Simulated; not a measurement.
# ESR parameters of Rb2NaFeF6

What g values does Rb2NaFeF6 have, along which axes, and how far do they hang on the level of theory?

Calculated with an electronic-structure code; DFT, PBE+U, plane-wave PAW, PAW set soft_2, collinear spin, scalar-relativistic.

**1. Set-up**

Symmetry: Fm-3m, No. 225, cubic system. The conventional cell has a = 8.462 Å, b = 8.462 Å, c = 8.462 Å, α = 90.00°, β = 90.00°, γ = 90.00°. Nearest to Rb lie 12 F at 3.00 Å. Fe has 6 F at 1.93 Å nearest. Nearest to Na lie 6 F at 2.30 Å. Nearest to F lie 1 Fe at 1.93 Å and 1 Na at 2.30 Å and 4 Rb at 3.00 Å. Farther neighbours and most contacts between anions are not listed.

Structure file:

```cif
data_structure
_symmetry_space_group_name_H-M 'P 1'
_symmetry_Int_Tables_number 1
_cell_length_a 5.9835
_cell_length_b 5.9835
_cell_length_c 5.9835
_cell_angle_alpha 60.000
_cell_angle_beta 60.000
_cell_angle_gamma 60.000
_cell_volume 151.48
loop_
_atom_site_label
_atom_site_type_symbol
_atom_site_fract_x
_atom_site_fract_y
_atom_site_fract_z
_atom_site_occupancy
Rb1 Rb 0.75000 0.75000 0.75000 1
Rb2 Rb 0.25000 0.25000 0.25000 1
Fe3 Fe 0.00000 0.00000 0.00000 1
Na4 Na 0.50000 0.50000 0.50000 1
F5 F 0.77160 0.77160 0.22840 1
F6 F 0.22840 0.22840 0.77160 1
F7 F 0.77160 0.22840 0.77160 1
F8 F 0.22840 0.77160 0.77160 1
F9 F 0.22840 0.77160 0.22840 1
F10 F 0.77160 0.22840 0.22840 1
```

The structure is an entry of the Crystallography Open Database.

The primitive cell that is run holds one Fe ion, whose images are parallel to it.

**2. The main run**

One collinear run gives the spin density, also at the nuclei; a second pass then couples the two spin channels by spin-orbit coupling for several directions of the moment, which gives orbital moments and direction energies. U = 4 eV on Fe is meant to offset the tendency of semilocal functionals to spread the spin.

Contents of input.yaml:

```yaml
crystal:
  lattice:
    - [0.0, 4.231, 4.231]
    - [4.231, 0.0, 4.231]
    - [4.231, 4.231, 0.0]
  atoms:
    - { symbol: Rb, position: [0.75, 0.75, 0.75] }
    - { symbol: Rb, position: [0.25, 0.25, 0.25] }
    - { symbol: Fe, position: [0.0, 0.0, 0.0], spin: 5.0 }
    - { symbol: Na, position: [0.5, 0.5, 0.5] }
    - { symbol: F, position: [0.7716, 0.7716, 0.2284] }
    - { symbol: F, position: [0.2284, 0.2284, 0.7716] }
    - { symbol: F, position: [0.7716, 0.2284, 0.7716] }
    - { symbol: F, position: [0.2284, 0.7716, 0.7716] }
    - { symbol: F, position: [0.2284, 0.7716, 0.2284] }
    - { symbol: F, position: [0.7716, 0.2284, 0.2284] }
magnetization:
  spin_polarized: true
kpoints:
  mp_grid: { grid: [4, 4, 4] }
scf:
  lower_state_search: "off"
  occupations: { method: fermi_dirac, width: 0.01 }
hamiltonian:
  xc: pbe
  hubbard: [{ species: Fe, l: d, u_eff: 4 }]
output:
  efg:
    contact_densities: true
    quadrupole_moments_barn: { Rb: 0.1335, Na: 0.104 }
  forces: true
  eigenstates:
    nscf_kmesh: { grid: [4, 4, 4] }
    top_band: c74
    magnetocrystalline_anisotropy:
      directions:
# [... lines on directions and stored grids left out ...]
```

Started as:

```bash
> dft run input.yaml --threads 2 --pin off --max-ram 5120MiB --backend cpu --events-out ev --progress --plain --runs-dir out
```

Numbers of over 12 decimals in the logs are rounded to 6 here.

Log:

```text
[...]
Rb: output.efg is read without spin–orbit coupling, which moves field gradients at and beside such atoms by some per cent and up to a factor of two; PAW files take it under magnetization.noncollinear and magnetization.spin_orbit
Engine: dft, x86_64-unknown-linux-gnu
Pseudopotentials: kind: paw
Pseudopotential: Rb, paw, valence charge 9, recommended cutoff 420 eV (normal), Rb.paw
Pseudopotential: Fe, paw, valence charge 16, recommended cutoff 420 eV (normal), Fe.paw
Pseudopotential: Na, paw, valence charge 9, recommended cutoff 420 eV (normal), Na.paw
Pseudopotential: F, paw, valence charge 7, recommended cutoff 420 eV (normal), F.paw
Functional definition: PBE
  parameter kappa = 0.804
  parameter beta = 0.066725
  exchange = pbe_x(kappa = kappa, mu = beta*pi^2/3)
  correlation = pbe_c(beta = beta)
Crystal: 10 atoms, lattice volume = 151.481 Å³
Basis set: ecut = 420 eV, 2891 PW (Γ), exchange–correlation on 80×80×80 points (8 copies of the dense FFT grid, shifted against one another)
Bands: 55, of which v1, the nominal top of the filled ones, is band 43 counted from 1 (42 counted from 0)
Symmetry: 48 space group operations
Space group: Fm-3m (ITA 225), of the structure as read, at distance tolerance 5.3e-5 Å
Magnetic group: BNS 225.116 (UNI 1618), of the structure as read, at distance tolerance 5.3e-5 Å
k-points: 8 of 64
Non-local potential: Rb, projectors of the file, l = 0: 3, l = 1: 2, l = 2: 2
Non-local potential: Fe, projectors of the file, l = 0: 3, l = 1: 2, l = 2: 3, l = 3: 1
Non-local potential: Na, projectors of the file, l = 0: 3, l = 1: 2, l = 2: 1
Non-local potential: F, projectors of the file, l = 0: 2, l = 1: 2, l = 2: 1
PAW form: soft (Blöchl's): semilocal exchange-correlation on the pseudo side does not see the compensation charge
PAW one-centre angular grid: Rb, 110 points (default); XC on 64 Gauss nodes
PAW one-centre angular grid: Fe, 590 points (default); XC on 64 Gauss nodes
PAW one-centre angular grid: Na, 110 points (default); XC on 64 Gauss nodes
PAW one-centre angular grid: F, 110 points (default); XC on 64 Gauss nodes
Initial density: superposition of atomic densities (chi_scale 0.1, normalization cell, long waves kept (reshape's long-wave potential 0.01 eV rms))
Starting moments: Σ|m| = 5 μB on 1 of 10 sites
Initial wavefunctions: pseudopotential atomic-orbital guess
Functional: x = pbe(κ = 0.804, μ = 0.219515), c = pbe(β = 0.066725)
SCF iter   1: F=—  HF=-17371.382088 eV  |F-HF|=—  |Δ(HF+E_count)|=         —  Δρ=2.35e-1 (↑9.30e-2 ↓2.35e-1)  dr2=1.26e2  dr2_m=1.29e1  M=2.242 μB ∫|m|=2.255 μB  β_m=0.30  ethr=3.10e-3  ⟨swp⟩=7.6  Hψ=3668  notcnv=0  defer=2
preconditioner: auto → Kerker (q_TF=auto, 2.478 Å⁻¹)  [metal: Δε(μ)=0.018 eV  Ē_g=13.872 eV  σ=0.010 eV  W_gap=0.37  n_scr=50 (ndim 8)  ℏωp=24.3 eV  f_vac=0.000  D(μ)=14.06/eV (n_scr^D=168)]
spin=Collinear: Kerker preconditioning applied to the charge; magnetization (m = ρ↑ − ρ↓) channel mixes plain (no charge-response kernel on spin).
SCF iter   2: F=—  HF=-17362.576153 eV  |F-HF|=—  |Δ(HF+E_count)|=    8.81e0  Δρ=6.36e-2 (↑3.06e-2 ↓6.36e-2)  dr2=1.04e1  dr2_m=1.00e0  M=5.000 μB ∫|m|=5.001 μB  β_m=1.00  ethr=3.10e-3  ⟨swp⟩=3.8  Hψ=2287  notcnv=0  defer=74
preconditioner: auto → Resta (q_TF=auto, 2.478 Å⁻¹)  ε∞=3.6  [insulator: Δε(μ)=3.090 eV  Ē_g=15.185 eV  σ=0.010 eV  W_gap=1.00  n_scr=50 (ndim 8)  ℏωp=24.3 eV  f_vac=0.001  D(μ)=0.00/eV (n_scr^D=0)  ε∞_Penn≈3.6]
spin=Collinear: Resta preconditioning applied to the charge; magnetization (m = ρ↑ − ρ↓) channel mixes plain (no charge-response kernel on spin).
SCF iter   3: F=—  HF=-17360.552467 eV  |F-HF|=—  |Δ(HF+E_count)|=    2.02e0  Δρ=2.67e-2 (↑2.30e-2 ↓2.67e-2)  dr2=4.69e0  dr2_m=1.41e-2  M=5.000 μB ∫|m|=5.013 μB  β_m=1.00  ethr=3.10e-3  ⟨swp⟩=3.5  Hψ=1866  notcnv=0  defer=111
SCF iter   4: F=—  HF=-17360.017985 eV  |F-HF|=—  |Δ(HF+E_count)|=   5.34e-1  Δρ=2.16e-2 (↑1.45e-2 ↓2.16e-2)  dr2=1.13e0  dr2_m=7.63e-2  M=5.000 μB ∫|m|=5.012 μB  β_m=0.30  ethr=3.10e-3  ⟨swp⟩=3.8  Hψ=1854  notcnv=0  defer=113
Mixer restart at iter 4: flushing history
spin-set hold released at iteration 4 (site moments contracting): the magnetisation degrees of freedom join the quasi-Newton model from the next iteration; the mixer history was flushed
SCF iter   5: F=—  HF=-17359.819254 eV  |F-HF|=—  |Δ(HF+E_count)|=   1.99e-1  Δρ=6.33e-3 (↑6.33e-3 ↓4.88e-3)  dr2=1.77e-1  dr2_m=5.75e-3  M=5.000 μB ∫|m|=5.020 μB  β_m=0.35  ethr=1.33e-3  ⟨swp⟩=2.6  Hψ=1743  notcnv=0  defer=114
SCF iter   6: F=—  HF=-17359.902333 eV  |F-HF|=—  |Δ(HF+E_count)|=   8.31e-2  Δρ=3.95e-3 (↑3.95e-3 ↓3.60e-3)  dr2=9.66e-2  dr2_m=2.55e-3  M=5.000 μB ∫|m|=5.023 μB  β_m=0.68  ethr=2.08e-4  ⟨swp⟩=2.6  Hψ=1041  notcnv=0  defer=114
SCF iter   7: F=—  HF=-17359.965413 eV  |F-HF|=—  |Δ(HF+E_count)|=   6.31e-2  Δρ=1.83e-3 (↑1.83e-3 ↓1.40e-3)  dr2=9.34e-3  dr2_m=3.15e-4  M=5.000 μB ∫|m|=5.028 μB  β_m=0.66  ethr=1.14e-4  ⟨swp⟩=2.9  Hψ=1615  notcnv=0  defer=114
SCF iter   8: F=—  HF=-17359.965845 eV  |F-HF|=—  |Δ(HF+E_count)|=   4.32e-4  Δρ=7.54e-4 (↑3.80e-4 ↓7.54e-4)  dr2=1.40e-3  dr2_m=1.15e-4  M=5.000 μB ∫|m|=5.029 μB  β_m=0.83  ethr=1.10e-5  ⟨swp⟩=2.3  Hψ=1521  notcnv=0  defer=116
SCF iter   9: F=—  HF=-17359.966409 eV  |F-HF|=—  |Δ(HF+E_count)|=   5.64e-4  Δρ=1.86e-4 (↑9.31e-5 ↓1.86e-4)  dr2=8.38e-5  dr2_m=9.17e-6  M=5.000 μB ∫|m|=5.030 μB  β_m=0.78  ethr=1.65e-6  ⟨swp⟩=2.1  Hψ=1281  notcnv=0  defer=116
SCF iter  10: F=—  HF=-17359.966407 eV  |F-HF|=—  |Δ(HF+E_count)|=   1.75e-6  Δρ=3.64e-5 (↑3.26e-5 ↓3.64e-5)  dr2=2.49e-6  dr2_m=7.59e-7  M=5.000 μB ∫|m|=5.030 μB  β_m=0.86  ethr=9.86e-8  ⟨swp⟩=2.0  Hψ=1483  notcnv=0  defer=116
SCF iter  11: F=—  HF=-17359.966410 eV  |F-HF|=—  |Δ(HF+E_count)|=   2.97e-6  Δρ=1.48e-5 (↑1.05e-5 ↓1.48e-5)  dr2=4.99e-7  dr2_m=3.46e-8  M=5.000 μB ∫|m|=5.030 μB  β_m=0.92  ethr=2.93e-9  ⟨swp⟩=2.0  Hψ=1405  notcnv=0  defer=116
SCF iter  12: F=-17359.966410 eV  HF=-17359.966410 eV  |F-HF|=3.30e-8  |Δ(HF+E_count)|=   2.01e-7  Δρ=5.51e-6 (↑3.00e-6 ↓5.51e-6)  dr2=8.10e-8  dr2_m=4.08e-9  M=5.000 μB ∫|m|=5.030 μB  ethr=1.18e-10  ⟨swp⟩=16.9  Hψ=6870  notcnv=0
SCF 1 converged in 12 iterations: F = -17359.966410 eV  dr2 = 8.10e-8
  greatest PAW one-centre occupation: 1.002 electrons in one spin orbital (limit 2), on the Fe atom at site 2 (counted from 0), in its partial waves of l = 1
NSCF: frozen V_eff on 8 k-points
Magnetocrystalline anisotropy: 0 of 8 k-points coupled
Magnetocrystalline anisotropy: 8 of 8 k-points coupled
WARN: output.eigenstates.magnetocrystalline_anisotropy: its error can be most of it. The directions' energies differ by 2.16e-6 eV, and taking the induced magnetisation to first order in the spin–orbit coupling leaves an estimated error of 1.28e-6 eV. Compare self-consistent runs with magnetization.spin_orbit
SCF converged after 12 iterations
Magnetization: 5.0000 μB (45.0000 up, 40.0000 down)
Absolute magnetization: 5.0303 μB (∫|ρ↑−ρ↓|, with the PAW one-centre terms)
Spin contamination: 0.0026 ħ² per cell (⟨S²⟩ above its minimum at these occupations)
Per-site moments (μB) at R_I (Å): [(0.000528961, 1.236406), (0.000528961, 1.236406), (4.005001, 0.797247), (0.00450946, 0.948040), (0.093241, 0.797247), (0.093241, 0.797247), (0.093241, 0.797247), (0.093241, 0.797247), (0.093241, 0.797247), (0.093241, 0.797247)]
Free energy (F): -17359.966410 eV
Harris-Foulkes:  -17359.966410 eV  (|F-HF|=3.30e-8)
Internal energy: -17359.966410 eV  (E = F + TS)
E sigma→0 (E₀):  -17359.966410 eV
Fermi energy:    5.064350 eV
[...]
--- Forces (eV/Å), atoms counted from 1 ---
  atom   1  Rb    -0.00000000    -0.00000000    -0.00000000
  atom   2  Rb     0.00000000    -0.00000000     0.00000000
  atom   3  Fe    -0.00000000     0.00000000    -0.00000000
  atom   4  Na     0.00000000    -0.00000000    -0.00000000
  atom   5  F     -0.00000000     0.00000000    -0.55686250
  atom   6  F     -0.00000000     0.00000000     0.55686250
  atom   7  F     -0.00000000    -0.55686250     0.00000000
  atom   8  F     -0.55686250     0.00000000    -0.00000000
  atom   9  F      0.00000000     0.55686250     0.00000000
  atom  10  F      0.55686250    -0.00000000     0.00000000
  max |Σ_I F_I| component: 4.44e-16 eV/Å
--- PAW observables at the nuclei: V_zz in 10²¹ V/m², potentials from the cell's mean, atoms counted from 1 ---
[...]
atom   3  Fe V_zz =    +0.000000   η = 0.0000   by run symmetry: forbidden
            electrostatic potential = -3197.593288 V   contact ρ = 100569.524272 e/Å³   contact ρ_s (e/Å³): all electrons -4.635901, valence +6.091207
[...]
atom   6  F  V_zz =    +6.361228   η = 0.0000   by run symmetry: allowed
            electrostatic potential = -737.313412 V   contact ρ = 3127.036077 e/Å³   contact ρ_s (e/Å³): all electrons +0.507474, valence +0.694939
  atom   7  F  V_zz =    +6.361228   η = 0.0000   by run symmetry: allowed
            electrostatic potential = -737.313412 V   contact ρ = 3127.036077 e/Å³   contact ρ_s (e/Å³): all electrons +0.507474, valence +0.694939
  atom   8  F  V_zz =    +6.361228   η = 0.0000   by run symmetry: allowed
            electrostatic potential = -737.313412 V   contact ρ = 3127.036077 e/Å³   contact ρ_s (e/Å³): all electrons +0.507474, valence +0.694939
  atom   9  F  V_zz =    +6.361228   η = 0.0000   by run symmetry: allowed
            electrostatic potential = -737.313412 V   contact ρ = 3127.036077 e/Å³   contact ρ_s (e/Å³): all electrons +0.507474, valence +0.694939
  atom  10  F  V_zz =    +6.361228   η = 0.0000   by run symmetry: allowed
            electrostatic potential = -737.313412 V   contact ρ = 3127.036077 e/Å³   contact ρ_s (e/Å³): all electrons +0.507474, valence +0.694939
--- Band table (eV; the first three rows and the last of 16) ---
[...]
Occupation matrices written to <dir>
```

Run time: 79 s. Hardware: 2 threads of Intel Xeon Platinum 8259CL at 2.50GHz (Skylake/Cascade Lake), shared host; peak memory 0.7 GiB; 2.6 min of CPU time.

The cell carries 5.00 μB, S = 5/2 on each ion. Fe (atom 3) has 6 F at 1.93 Å round it and 4.01 μB in its sphere.

Energies and orbital moments by direction:

| direction | energy (meV) | orbital moment (μB) | on atom 3 (μB) |
| --- | --- | --- | --- |
| [1 0 0] | 0.0000 | 0.0158 | 0.0119 |
| [0 1 0] | 0.0000 | 0.0158 | 0.0119 |
| [0 0 1] | 0.0000 | 0.0158 | 0.0119 |
| [1 1 0] | -0.0016 | 0.0158 | 0.0119 |
| [1 0 1] | -0.0016 | 0.0158 | 0.0119 |
| [0 1 1] | -0.0016 | 0.0158 | 0.0119 |
| [1 1 1] | -0.0022 | 0.0158 | 0.0119 |

With g(n) = 2.0023 + L(n)/S, L and S summed over the cell's ions (S = 5/2), fitted to a symmetric tensor and averaged over the point group, the principal values are:

g = 2.0087, isotropic.

The direction energies per ion, fitted to a tensor and divided by S(S − 1/2), give D = 0.

Contact couplings, A_iso = (4μ₀/3h) μB g_N μN ρ_s(0)/2S, with the ion's S:

| atom | nucleus | atoms with this value | A_iso (MHz) |
| --- | --- | --- | --- |
| 5 | ¹⁹F | 6 | 63.2 |
| 3 | ⁵⁷Fe | 1 | -19.9 |
| 4 | ²³Na | 1 | 4.8 |
| 1 | ⁸⁷Rb | 2 | 0.6 |

The ion's own value rests on core polarisation and comes out too small in this program at this level.

**3. The ladder**

No level is known beforehand to be right for these quantities, so the functional, U, numerical settings, the datasets and the positions are varied. All functionals run on PAW datasets made for PBE.

Times are on 2 threads of Intel Xeon Platinum 8259CL at 2.50GHz (Skylake/Cascade Lake), shared host.

| run | mesh | time | moment (μB) | g₁ | g₂ | g₃ | D (MHz) | A_iso ⁵⁷Fe (MHz) | A_iso ¹⁹F (MHz) |
| --- | --- | --- | --- | --- | --- | --- | --- | --- | --- |
| PBE+U Fe 4 eV | 4×4×4 | 79 s | 5.00 | 2.0087 | 2.0087 | 2.0087 | 0 | -19.9 | 63.2 |
| PBE | 4×4×4 | 83 s | 5.00 | 2.0095 | 2.0095 | 2.0095 | 0 | -20.0 | 70.3 |
| LDA | 4×4×4 | 30 s | 5.00 | 2.0099 | 2.0099 | 2.0099 | 0 | -18.7 | 63.9 |
| PBE+U Fe 2 eV | 4×4×4 | 82 s | 5.00 | 2.0091 | 2.0091 | 2.0091 | 0 | -20.0 | 66.7 |
| PBE+U Fe 4 eV, relaxed positions | 4×4×4 | 78 s | 5.00 | 2.0091 | 2.0091 | 2.0091 | 0 | -19.8 | 57.6 |
| PBE+U Fe 4 eV, finer mesh | 5×5×5 | 83 s | 5.00 | 2.0087 | 2.0087 | 2.0087 | 0 | -19.9 | 63.2 |
| PBE+U Fe 4 eV, JTH datasets | 4×4×4 | 81 s | 5.00 | 2.0083 | 2.0083 | 2.0083 | 0 | -19.1 | 62.0 |

**4. What goes wrong with a bad setting**

One setting is now spoilt on purpose, to see whether the program objects and how far the results move.

Changes to input.yaml since step 2:

```diff
@@ -25,3 +25,3 @@
   xc: pbe
-  hubbard: [{ species: Fe, l: d, u_eff: 4 }]
+  hubbard: [{ species: Fe, l: d, u_eff: 12 }]
 output:
```

Log:

```text
[...]
Crystal: 10 atoms, lattice volume = 151.481 Å³
Basis set: ecut = 420 eV, 2891 PW (Γ), exchange–correlation on 80×80×80 points (8 copies of the dense FFT grid, shifted against one another)
Bands: 55, of which v1, the nominal top of the filled ones, is band 43 counted from 1 (42 counted from 0)
[... 1 set-up line as in the run before ...]
[...]
k-points: 8 of 64
[...]
Starting moments: Σ|m| = 5 μB on 1 of 10 sites
[...]
SCF iter   1: F=—  HF=-17365.324342 eV  |F-HF|=—  |Δ(HF+E_count)|=         —  Δρ=8.13e-2 (↑6.62e-2 ↓8.13e-2)  dr2=2.67e1  dr2_m=1.46e-1  M=5.000 μB ∫|m|=5.000 μB  β_m=0.30  ethr=3.10e-3  ⟨swp⟩=7.5  Hψ=3716  notcnv=0  defer=2
[...]
atom   1  Rb    -0.00000000    -0.00000000    -0.00000000
  atom   2  Rb     0.00000000    -0.00000000    -0.00000000
  atom   3  Fe    -0.00000000     0.00000000    -0.00000000
  atom   4  Na     0.00000000    -0.00000000    -0.00000000
  atom   5  F      0.00000000     0.00000000    -0.73769130
  atom   6  F      0.00000000     0.00000000     0.73769130
  atom   7  F     -0.00000000    -0.73769130     0.00000000
  atom   8  F     -0.73769130     0.00000000     0.00000000
  atom   9  F     -0.00000000     0.73769130    -0.00000000
  atom  10  F      0.73769130    -0.00000000     0.00000000
  max |Σ_I F_I| component: 5.55e-16 eV/Å
[...]
atom   3  Fe V_zz =    -0.000000   η = 0.0000   by run symmetry: forbidden
[...]
atom   9  F  V_zz =    +6.476705   η = 0.0000   by run symmetry: allowed
[...]
atom  10  F  V_zz =    +6.476705   η = 0.0000   by run symmetry: allowed
[...]
--- Band table (eV; the first three rows and the last of 16) ---
[...]
Occupation matrices written to <dir>
[key lines of the parts left out:]
SCF converged after 13 iterations
Magnetization: 5.0000 μB (45.0000 up, 40.0000 down)
Free energy (F): -17357.912859 eV
Fermi energy:    5.594123 eV
```

Wall time 86 s (2 threads); peak memory 0.66 GiB.

The run ends with a warning (anisotropy in doubt, gradients without spin orbit), and it is unsound (U far beyond the range for this shell): g averages 2.0054 against 2.0087 and A_iso on Fe (atom 3) is -19.0 MHz against -19.9. The fix: keep U in the range that such shells show, a few eV.

**5. Outcome**

- spin: S = 5/2 on Fe (as for Fe³⁺ high-spin d⁵), 6 F at 1.93 Å
- g: 2.0087 (isotropic)
- D: 0
- A_iso on F, atom 5: 63.2 MHz (¹⁹F)
- A_iso on Fe, atom 3: -19.9 MHz (⁵⁷Fe)
- A_iso on Na, atom 4: 4.8 MHz (²³Na)
- A_iso on Rb, atom 1: 0.6 MHz (⁸⁷Rb), unsettled: 0.2 to 0.7 over the runs

What this shows: As a paramagnet of local spins, Rb2NaFeF6 has S = 5/2 on each ion and g = 2.0087 (isotropic), with D = 0 by symmetry (PBE+U Fe 4 eV); the run puts the contact coupling on Fe at -20 MHz. The shift from the free-electron value is small, as for a half-filled shell without orbital momentum. The mean g shift is +0.007 at U = 0 eV, +0.007 at U = 2 eV and +0.006 at U = 4 eV. The run with finer mesh moves g by less than 0.0001. Over the levels the principal g values move by up to 0.0012. Other datasets (JTH, at their own cutoff of 1500 eV) move it by 0.0003. Relaxing the positions moves the mean g by +0.0004. Orbital moments are counted in the atomic spheres alone. The contact coupling of a d ion comes from core polarisation, which the runs underestimate, at times by more than half, by the functional and perhaps by the program's treatment of the core; the orbital part of the hyperfine coupling isn't included. The parallel pattern is a device, not a claim about the crystal's order. In it the couplings also hold the fields sent by neighbouring ions, which cancel in part in other patterns, so they aren't those of a dilute ion.

[Logs are printed without paths, hosts, clocks, repeated set-up lines and the standing remarks that a program may print on its own settings, such as how far it seeks lower states.]

[Hosts, paths, dates, database ids (printed as entryN), source tags and the programs' standing remarks are cut or masked in the printed files.]

[A later check with an all-electron program, on Mn²⁺ in one crystal, gave about the same coupling, so for Mn the shortfall against experiment is probably not the program's treatment of the core; other ions were not checked so.]
